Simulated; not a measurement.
# Charge state 0 of H_F in KF (Fm-3m)

One charge state (0) of a hydrogen on a lattice site in KF (Fm-3m), run in a cell of 54 host atoms with 1 F taken out and 1 H put in.

Calculated with an electronic-structure code; plane-wave PAW DFT, PBEsol and HSE06; relaxation and single points of a defect supercell.

## 1. Set-up

The cell holds 54 atoms: 27 K, 26 F and 1 H. Cell: a = 11.262 Å, b = 11.262 Å, c = 11.262 Å, α = 60.0°, β = 60.0°, γ = 60.0°. It derives from KF (space group Fm-3m). Nearest the centre at fractional (0.500, 0.500, 0.500): H28 at 0.00 Å, K29 at 2.65 Å, K35 at 2.65 Å, K51 at 2.65 Å, K47 at 2.65 Å, K45 at 2.65 Å, K33 at 2.65 Å, F12 at 3.75 Å.

As a file:

```xyz
54
Lattice="0.0000 7.9632 7.9632 7.9632 0.0000 7.9632 7.9632 7.9632 0.0000" Properties=species:S:1:pos:R:3 pbc="T T T"
K     0.0000    0.0000    0.0000
F     2.6544    2.6544    2.6544
K     2.6544    2.6544    0.0000
F     5.3088    5.3088    2.6544
K     5.3088    5.3088    0.0000
F     7.9632    7.9632    2.6544
K     2.6544    0.0000    2.6544
F     5.3088    2.6544    5.3088
K     5.3088    2.6544    2.6544
F     7.9632    5.3088    5.3088
K     7.9632    5.3088    2.6544
F    10.6177    7.9632    5.3088
K     5.3088    0.0000    5.3088
F     7.9632    2.6544    7.9632
K     7.9632    2.6544    5.3088
F    10.6177    5.3088    7.9632
K    10.6177    5.3088    5.3088
F    13.2721    7.9632    7.9632
K     0.0000    2.6544    2.6544
F     2.6544    5.3088    5.3088
K     2.6544    5.3088    2.6544
F     5.3088    7.9632    5.3088
K     5.3088    7.9632    2.6544
F     7.9632   10.6177    5.3088
K     2.6544    2.6544    5.3088
F     5.3088    5.3088    7.9632
K     5.3088    5.3088    5.3088
H     7.9632    7.9632    7.9632
K     7.9632    7.9632    5.3088
F    10.6177   10.6177    7.9632
K     5.3088    2.6544    7.9632
F     7.9632    5.3088   10.6177
K     7.9632    5.3088    7.9632
F    10.6177    7.9632   10.6177
K    10.6177    7.9632    7.9632
F    13.2721   10.6177   10.6177
K     0.0000    5.3088    5.3088
F     2.6544    7.9632    7.9632
K     2.6544    7.9632    5.3088
F     5.3088   10.6177    7.9632
K     5.3088   10.6177    5.3088
F     7.9632   13.2721    7.9632
K     2.6544    5.3088    7.9632
F     5.3088    7.9632   10.6177
K     5.3088    7.9632    7.9632
F     7.9632   10.6177   10.6177
K     7.9632   10.6177    7.9632
F    10.6177   13.2721   10.6177
K     5.3088    5.3088   10.6177
F     7.9632    7.9632   13.2721
K     7.9632    7.9632   10.6177
F    10.6177   10.6177   13.2721
K    10.6177   10.6177   10.6177
F    13.2721   13.2721   13.2721
```

Screening for the image-charge correction: ε∞ = 2.02, ε0 = 6.21, from a response run on this crystal (DFPT, PBEsol) at that run's own cell.

The cell's shortest repeat is 11.3 Å.

## 2. Relaxing the atoms, PBEsol

Each atom starts 0.05 Å or so off its site in a random direction: a symmetric start keeps its symmetry, and would miss off-centre moves and Jahn–Teller distortions. Forces are taken at one point at (¼, ¼, ¼).

Input file q0.relax/input.yaml:

```yaml
crystal:
  lattice:
    - [0.0, 2.6544134, 2.6544134]
    - [2.6544134, 0.0, 2.6544134]
    - [2.6544134, 2.6544134, 0.0]
  atoms:
    - { symbol: K, position: [0.0, 0.0, 0.0] }
    - { symbol: F, position: [0.5, 0.5, 0.5] }
  supercell: [3, 3, 3]
  defects: [{ substitution: { at: 27, symbol: H } }]
basis:
  ecutwfc: 420
  xc_grid: 2
hamiltonian:
  xc: pbesol
  pseudopotentials: { kind: paw, paw: { folder: soft_1 }, xc_functional: pbe }
kpoints:
  mp_grid: { grid: [1, 1, 1], shift: [0.25, 0.25, 0.25] }
scf:
  occupations: { method: fixed }
  max_iter: 80
output:
  forces: true
  charged_corrections:
    epsilon: 2.02
    static_epsilon: 6.21
    defect_position: [0.5, 0.5, 0.5]
relax:
  f_tol: 0.02
  max_steps: 60
  random_displacement: { amplitude: 0.05, seed: 1191 }
checkpoint:
  write: "../q0.relax.run"
  compress: false
  write_wavefunctions: true
  write_every: 100000
```

Command:

```
dft run input.yaml --threads 4 --pin off --max-ram 14131MiB --backend cpu --events-out ev --progress --plain --runs-dir out
```

Numbers of over 12 decimals in the logs are rounded to 6 here.

Log:

```text
[... repeated set-up lines and file paths are left out, and long positions are rounded to six places ...]
Engine: dft, aarch64-unknown-linux-gnu
Pseudopotentials: kind: paw
Pseudopotential: K, paw, valence charge 9, recommended cutoff 420 eV (normal), soft_1/K.paw
Pseudopotential: F, paw, valence charge 7, recommended cutoff 420 eV (normal), soft_1/F.paw
Pseudopotential: H, paw, valence charge 1, recommended cutoff 420 eV (normal), soft_1/H.paw
Functional definition: PBEsol
  exchange = pbesol_x
  correlation = pbesol_c
Crystal: 54 atoms, lattice volume = 1009.949 Å³
Basis set: ecut = 420 eV, 19795 PW (Γ), exchange–correlation on 160×160×160 points (8 copies of the dense FFT grid, shifted against one another)
Bands: 267, of which v1, the nominal top of the filled ones, is band 213 counted from 1 (212 counted from 0)
Symmetry: 1 space group operations
k-points: 1
Non-local potential: K, projectors of the file, l = 0: 3, l = 1: 2, l = 2: 2
Non-local potential: F, projectors of the file, l = 0: 2, l = 1: 2, l = 2: 1
Non-local potential: H, projectors of the file, l = 0: 2, l = 1: 1
PAW form: soft (Blöchl's): semilocal exchange-correlation on the pseudo side does not see the compensation charge
PAW frozen core: K, regenerated for the run's functional, and the local potential with it (the file was generated under x = pbe(κ = 0.804, μ = 0.219515), c = pbe(β = 0.066725))
PAW frozen core: F, regenerated for the run's functional, and the local potential with it (the file was generated under x = pbe(κ = 0.804, μ = 0.219515), c = pbe(β = 0.066725))
PAW one-centre angular grid: K, 110 points (default); XC on 64 Gauss nodes
PAW one-centre angular grid: F, 110 points (default); XC on 64 Gauss nodes
PAW one-centre angular grid: H, 110 points (default); XC on 64 Gauss nodes
Initial density: superposition of atomic densities (chi_scale 0.1, normalization cell, long waves kept (reshape's long-wave potential 0.45 eV rms))
Initial wavefunctions: pseudopotential atomic-orbital guess
Functional: x = pbesol(κ = 0.804, μ = 0.123457), c = pbesol(β = 0.046)
SCF iter   1: F=—  HF=-61927.032979 eV  |F-HF|=—  |Δ(HF+E_count)|=         —  Δρ=2.21e-1  dr2=4.44e2  ethr=3.10e-3  ⟨swp⟩=5.0  Hψ=768  notcnv=0  defer=51
preconditioner: auto → Resta (q_TF=auto, 2.363 Å⁻¹)  ε∞=3.3  [insulator: Δε(μ)=1.460 eV  Ē_g=15.009 eV  n_scr=228 (ndim 8)  ℏωp=22.5 eV  f_vac=0.000  ε∞_Penn≈3.3]
SCF iter   2: F=—  HF=-61846.896337 eV  |F-HF|=—  |Δ(HF+E_count)|=    8.01e1  Δρ=1.14e-1  dr2=7.13e1  ethr=3.10e-3  ⟨swp⟩=4.0  Hψ=587  notcnv=0  defer=50
SCF iter   3: F=—  HF=-61829.393217 eV  |F-HF|=—  |Δ(HF+E_count)|=    1.75e1  Δρ=2.67e-2  dr2=6.50e0  ethr=3.10e-3  ⟨swp⟩=2.0  Hψ=474  notcnv=0  defer=50
SCF iter   4: F=—  HF=-61828.742859 eV  |F-HF|=—  |Δ(HF+E_count)|=   6.50e-1  Δρ=9.57e-3  dr2=9.61e-1  ethr=1.53e-3  ⟨swp⟩=2.0  Hψ=474  notcnv=0  defer=50
SCF iter   5: F=—  HF=-61828.704491 eV  |F-HF|=—  |Δ(HF+E_count)|=   3.84e-2  Δρ=1.65e-3  dr2=2.68e-2  ethr=2.26e-4  ⟨swp⟩=4.0  Hψ=369  notcnv=0  defer=52
SCF iter   6: F=—  HF=-61828.724515 eV  |F-HF|=—  |Δ(HF+E_count)|=   2.00e-2  Δρ=1.29e-3  dr2=1.07e-2  ethr=6.29e-6  ⟨swp⟩=4.0  Hψ=475  notcnv=0  defer=52
SCF iter   7: F=—  HF=-61828.723662 eV  |F-HF|=—  |Δ(HF+E_count)|=   8.54e-4  Δρ=4.97e-4  dr2=1.82e-3  ethr=2.51e-6  ⟨swp⟩=2.0  Hψ=404  notcnv=0  defer=52
SCF iter   8: F=—  HF=-61828.725368 eV  |F-HF|=—  |Δ(HF+E_count)|=   1.71e-3  Δρ=1.28e-4  dr2=1.73e-4  ethr=4.28e-7  ⟨swp⟩=2.0  Hψ=403  notcnv=0  defer=52
SCF iter   9: F=—  HF=-61828.725419 eV  |F-HF|=—  |Δ(HF+E_count)|=   5.15e-5  Δρ=3.04e-5  dr2=1.08e-5  ethr=4.06e-8  ⟨swp⟩=2.0  Hψ=401  notcnv=0  defer=52
SCF iter  10: F=-61828.725419 eV  HF=-61828.725421 eV  |F-HF|=1.50e-6  |Δ(HF+E_count)|=   1.61e-6  Δρ=1.79e-5  dr2=1.94e-6  ethr=2.35e-9  ⟨swp⟩=3.0  Hψ=669  notcnv=0
SCF 1 converged in 10 iterations: F = -61828.725419 eV  dr2 = 1.94e-6
  greatest PAW one-centre occupation: 0.987 electrons in one spin orbital (limit 2), on the K atom at site 28 (counted from 0), in its partial waves of l = 0
relax step   1: F+E_penalty+E_count = -61828.72541943 eV  Δ(F+E_penalty+E_count) = +0.000e0 eV  max|allowed force component| = 2.589e-1 eV/Å  Δτ_max = 0.0000 Å  (10 SCF iters, dr2 threshold 1.00e-5 eV, accepted)
[... the SCF cycles and remarks between the steps are left out from here to the last step ...]
relax step   2: F+E_penalty+E_count = -61828.74305036 eV  Δ(F+E_penalty+E_count) = -1.763e-2 eV  max|allowed force component| = 3.471e-1 eV/Å  Δτ_max = 0.1923 Å  (8 SCF iters, dr2 threshold 4.19e-6 eV, accepted)
relax step   3: F+E_penalty+E_count = -61828.92519096 eV  Δ(F+E_penalty+E_count) = -1.821e-1 eV  max|allowed force component| = 1.397e-2 eV/Å  Δτ_max = 0.1117 Å  (6 SCF iters, dr2 threshold 7.53e-6 eV, accepted)
iter 1 solved again at ethr=9.65e-10 eV; its pass at ethr=3.10e-3 eV (dr2=4.11e-6 eV) is discarded
SCF iter   1: F=—  HF=-61828.925174 eV  |F-HF|=—  |Δ(HF+E_count)|=         —  Δρ=2.34e-5  dr2=4.11e-6  ethr=9.65e-10  ⟨swp⟩=1.0  Hψ=710  notcnv=0  defer=52
SCF iter   2: F=—  HF=-61828.925189 eV  |F-HF|=—  |Δ(HF+E_count)|=   1.51e-5  Δρ=1.24e-5  dr2=1.57e-6  ethr=9.65e-10  ⟨swp⟩=2.0  Hψ=296  notcnv=0  defer=52
SCF iter   3: F=—  HF=-61828.925192 eV  |F-HF|=—  |Δ(HF+E_count)|=   2.80e-6  Δρ=9.94e-6  dr2=7.35e-7  ethr=3.70e-10  ⟨swp⟩=2.0  Hψ=377  notcnv=0  defer=52
SCF iter   4: F=-61828.925192 eV  HF=-61828.925192 eV  |F-HF|=1.61e-8  |Δ(HF+E_count)|=   3.11e-7  Δρ=1.53e-6  dr2=1.77e-8  ethr=2.35e-11  ⟨swp⟩=2.0  Hψ=887  notcnv=0
SCF 4 converged in 4 iterations: F = -61828.925192 eV  dr2 = 1.77e-8
relax step   4: F+E_penalty+E_count = -61828.92519218 eV  Δ(F+E_penalty+E_count) = -1.222e-6 eV  max|allowed force component| = 1.373e-2 eV/Å  Δτ_max = 0.0000 Å  (4 SCF iters, accepted)
NSCF: frozen V_eff on 1 k-points
the search or the solves at the SCF's close seem to have found levels that the self-consistency loop had missed (the run counts 2). By its estimate they hold under 1e-12 electrons; where the run keeps them, the occupations were computed again with them
SCF converged after 4 iterations
Free energy (F): -61828.925192 eV
Harris-Foulkes:  -61828.925192 eV  (|F-HF|=1.61e-8)
Internal energy: -61828.925192 eV  (E = F + TS)
E sigma→0 (E₀):  -61828.925192 eV
Fermi energy:    3.772010 eV
--- Per-component energies (eV) ---
  E_band       = -3318.986682
  E_kinetic    = 12051.064758
  E_local      = -29638.694848  (includes V_loc(G=0)·N_el)
  E_nonlocal   = 2637.474012
  E_hartree    = 10673.682645
  E_xc         = -5623.179369
  E_vxc        = -7030.067611  (∫ρ·V_xc dr)
  E_paw        = -25718.743530  (= ΣΔE_a)
  E_vpaw       = -2686.146063  (= ΣTr[D̂ρ^β])
  E_aug_tail   = 0.017113  (compensation charges beyond the density's cutoff)
  E_ewald      = -26214.562384
  E_core_change = 4.016412  (= ΣΔE_core)
  E_smearing   = -0.000000  (= −TS)
  E_closure    = -0.000000  (closes the sum)
  Σ components = -61828.925192   (vs F -61828.925192, Δ=0.00e0)
--- Forces (eV/Å), atoms counted from 1 ---
  atom   1  K      0.00613822     0.00404196     0.00562633
  atom   2  F     -0.00129267    -0.00062026    -0.00636359
  [... 9 atoms left out ...]
  atom  12  F      0.00081456    -0.00360412    -0.00109984
  [... 15 atoms left out ...]
  atom  28  H      0.00918773    -0.00271647    -0.00189670
  atom  29  K     -0.00161941    -0.00426793     0.00674693
  atom  30  F      0.00343990     0.00646704     0.00456551
  [... 1 atom left out ...]
  atom  32  F      0.00026631    -0.00016248    -0.00325827
  atom  33  K     -0.00740942    -0.00535207    -0.00426656
  [... 1 atom left out ...]
  atom  35  K     -0.00962538     0.00264693     0.00535028
  [... 9 atoms left out ...]
  atom  45  K     -0.00671851     0.00415834     0.00011321
  [... 1 atom left out ...]
  atom  47  K      0.00005127    -0.00095698     0.00576026
  [... 3 atoms left out ...]
  atom  51  K      0.00787987    -0.00647430     0.00043624
  [... 3 atoms left out ...]
  max |Σ_I F_I| component: 3.19e-5 eV/Å
--- Band table (eV) ---
  k-point 0: bands = ["-24.4684", "-24.4233", "-24.4042", "-24.4028", [... 259 left out ...] "11.9350", "11.9361", "11.9757", "12.0029"]
--- Relaxed structure (4 steps of the walk, 4 accepted, 0 SCFs on fresh bases) ---
  F+E_penalty+E_count = -61828.92519218 eV   max|allowed force component| = 1.373e-2 eV/Å
  atoms:
    - { symbol: K, position: [0.000307, -0.000404, 1.3801195601552783e-5] }
    - { symbol: F, position: [0.167047, 0.166934, 0.166114] }
    [... 9 atoms left out ...]
    - { symbol: F, position: [0.166312, 0.500050, 0.833680] }
    [... 15 atoms left out ...]
    - { symbol: H, position: [0.500846, 0.499441, 0.499596] }
    - { symbol: K, position: [0.330691, 0.330453, 0.669398] }
    - { symbol: F, position: [0.500113, 0.499996, 0.833357] }
    [... 1 atom left out ...]
    - { symbol: F, position: [0.500635, 0.833812, 0.165701] }
    - { symbol: K, position: [0.331247, 0.669247, 0.330672] }
    [... 1 atom left out ...]
    - { symbol: K, position: [0.330698, 0.669501, 0.669165] }
    [... 9 atoms left out ...]
    - { symbol: K, position: [0.669416, 0.330867, 0.330414] }
    [... 1 atom left out ...]
    - { symbol: K, position: [0.669588, 0.330361, 0.669360] }
    [... 3 atoms left out ...]
    - { symbol: K, position: [0.669923, 0.668966, 0.330543] }
    [... 3 atoms left out ...]
```

Run time: 47 s. Hardware: 4 threads of Arm Neoverse V1, shared host; peak memory 1.8 GiB; 3 min of CPU time.

Relaxation path:

| step | energy less that of the first step (eV) | largest force component (eV/Å) |
| --- | --- | --- |
| 1 | 0.0000 | 0.2589 |
| 2 | -0.0176 | 0.3471 |
| 3 | -0.1998 | 0.0140 |
| 4 | -0.1998 | 0.0137 |

The atoms that moved most (Å, from the sites as typed, ahead of the random displacement, the mean shift of all atoms taken out):

| atom | dx | dy | dz | length |
| --- | --- | --- | --- | --- |
| K29 | 0.001 | 0.000 | -0.046 | 0.046 |
| K35 | 0.045 | -0.002 | -0.001 | 0.045 |
| K47 | 0.000 | 0.044 | -0.003 | 0.044 |
| K51 | -0.002 | 0.003 | 0.042 | 0.042 |
| K45 | -0.041 | -0.002 | 0.000 | 0.041 |
| K33 | 0.002 | -0.038 | 0.002 | 0.038 |
| F42 | -0.001 | 0.016 | 0.000 | 0.016 |
| F6 | 0.002 | 0.001 | -0.014 | 0.015 |

The largest force component ends at 0.0137 eV/Å, within the tolerance of 0.02 eV/Å. The energy fell by 0.20 eV, counted from the randomly displaced start.

Neighbours of H28 at the end:

| atom | distance (Å) |
| --- | --- |
| K45 | 2.690 |
| K47 | 2.696 |
| K33 | 2.696 |
| K51 | 2.696 |
| K29 | 2.701 |
| K35 | 2.705 |
| F40 | 3.754 |
| F22 | 3.755 |
| F46 | 3.756 |
| F24 | 3.757 |
| F30 | 3.758 |
| F44 | 3.761 |
| F32 | 3.763 |
| F10 | 3.763 |
| F26 | 3.763 |
| F12 | 3.765 |

(Part 1 of 2 ends here.)

[Logs are printed without paths, hosts, clocks, repeated set-up lines and the standing remarks that a program may print on its own settings, such as how far it seeks lower states.]

[Hosts, paths, dates, database ids (printed as entryN), source tags and the programs' standing remarks are cut or masked in the printed files.]

[A defect's name tells the site on which it was built; relaxed atoms can leave that site.]

[For some hosts the program warned that the k-mesh of the response run may be too coarse for force constants and the static dielectric constant; such warnings are not shown here.]
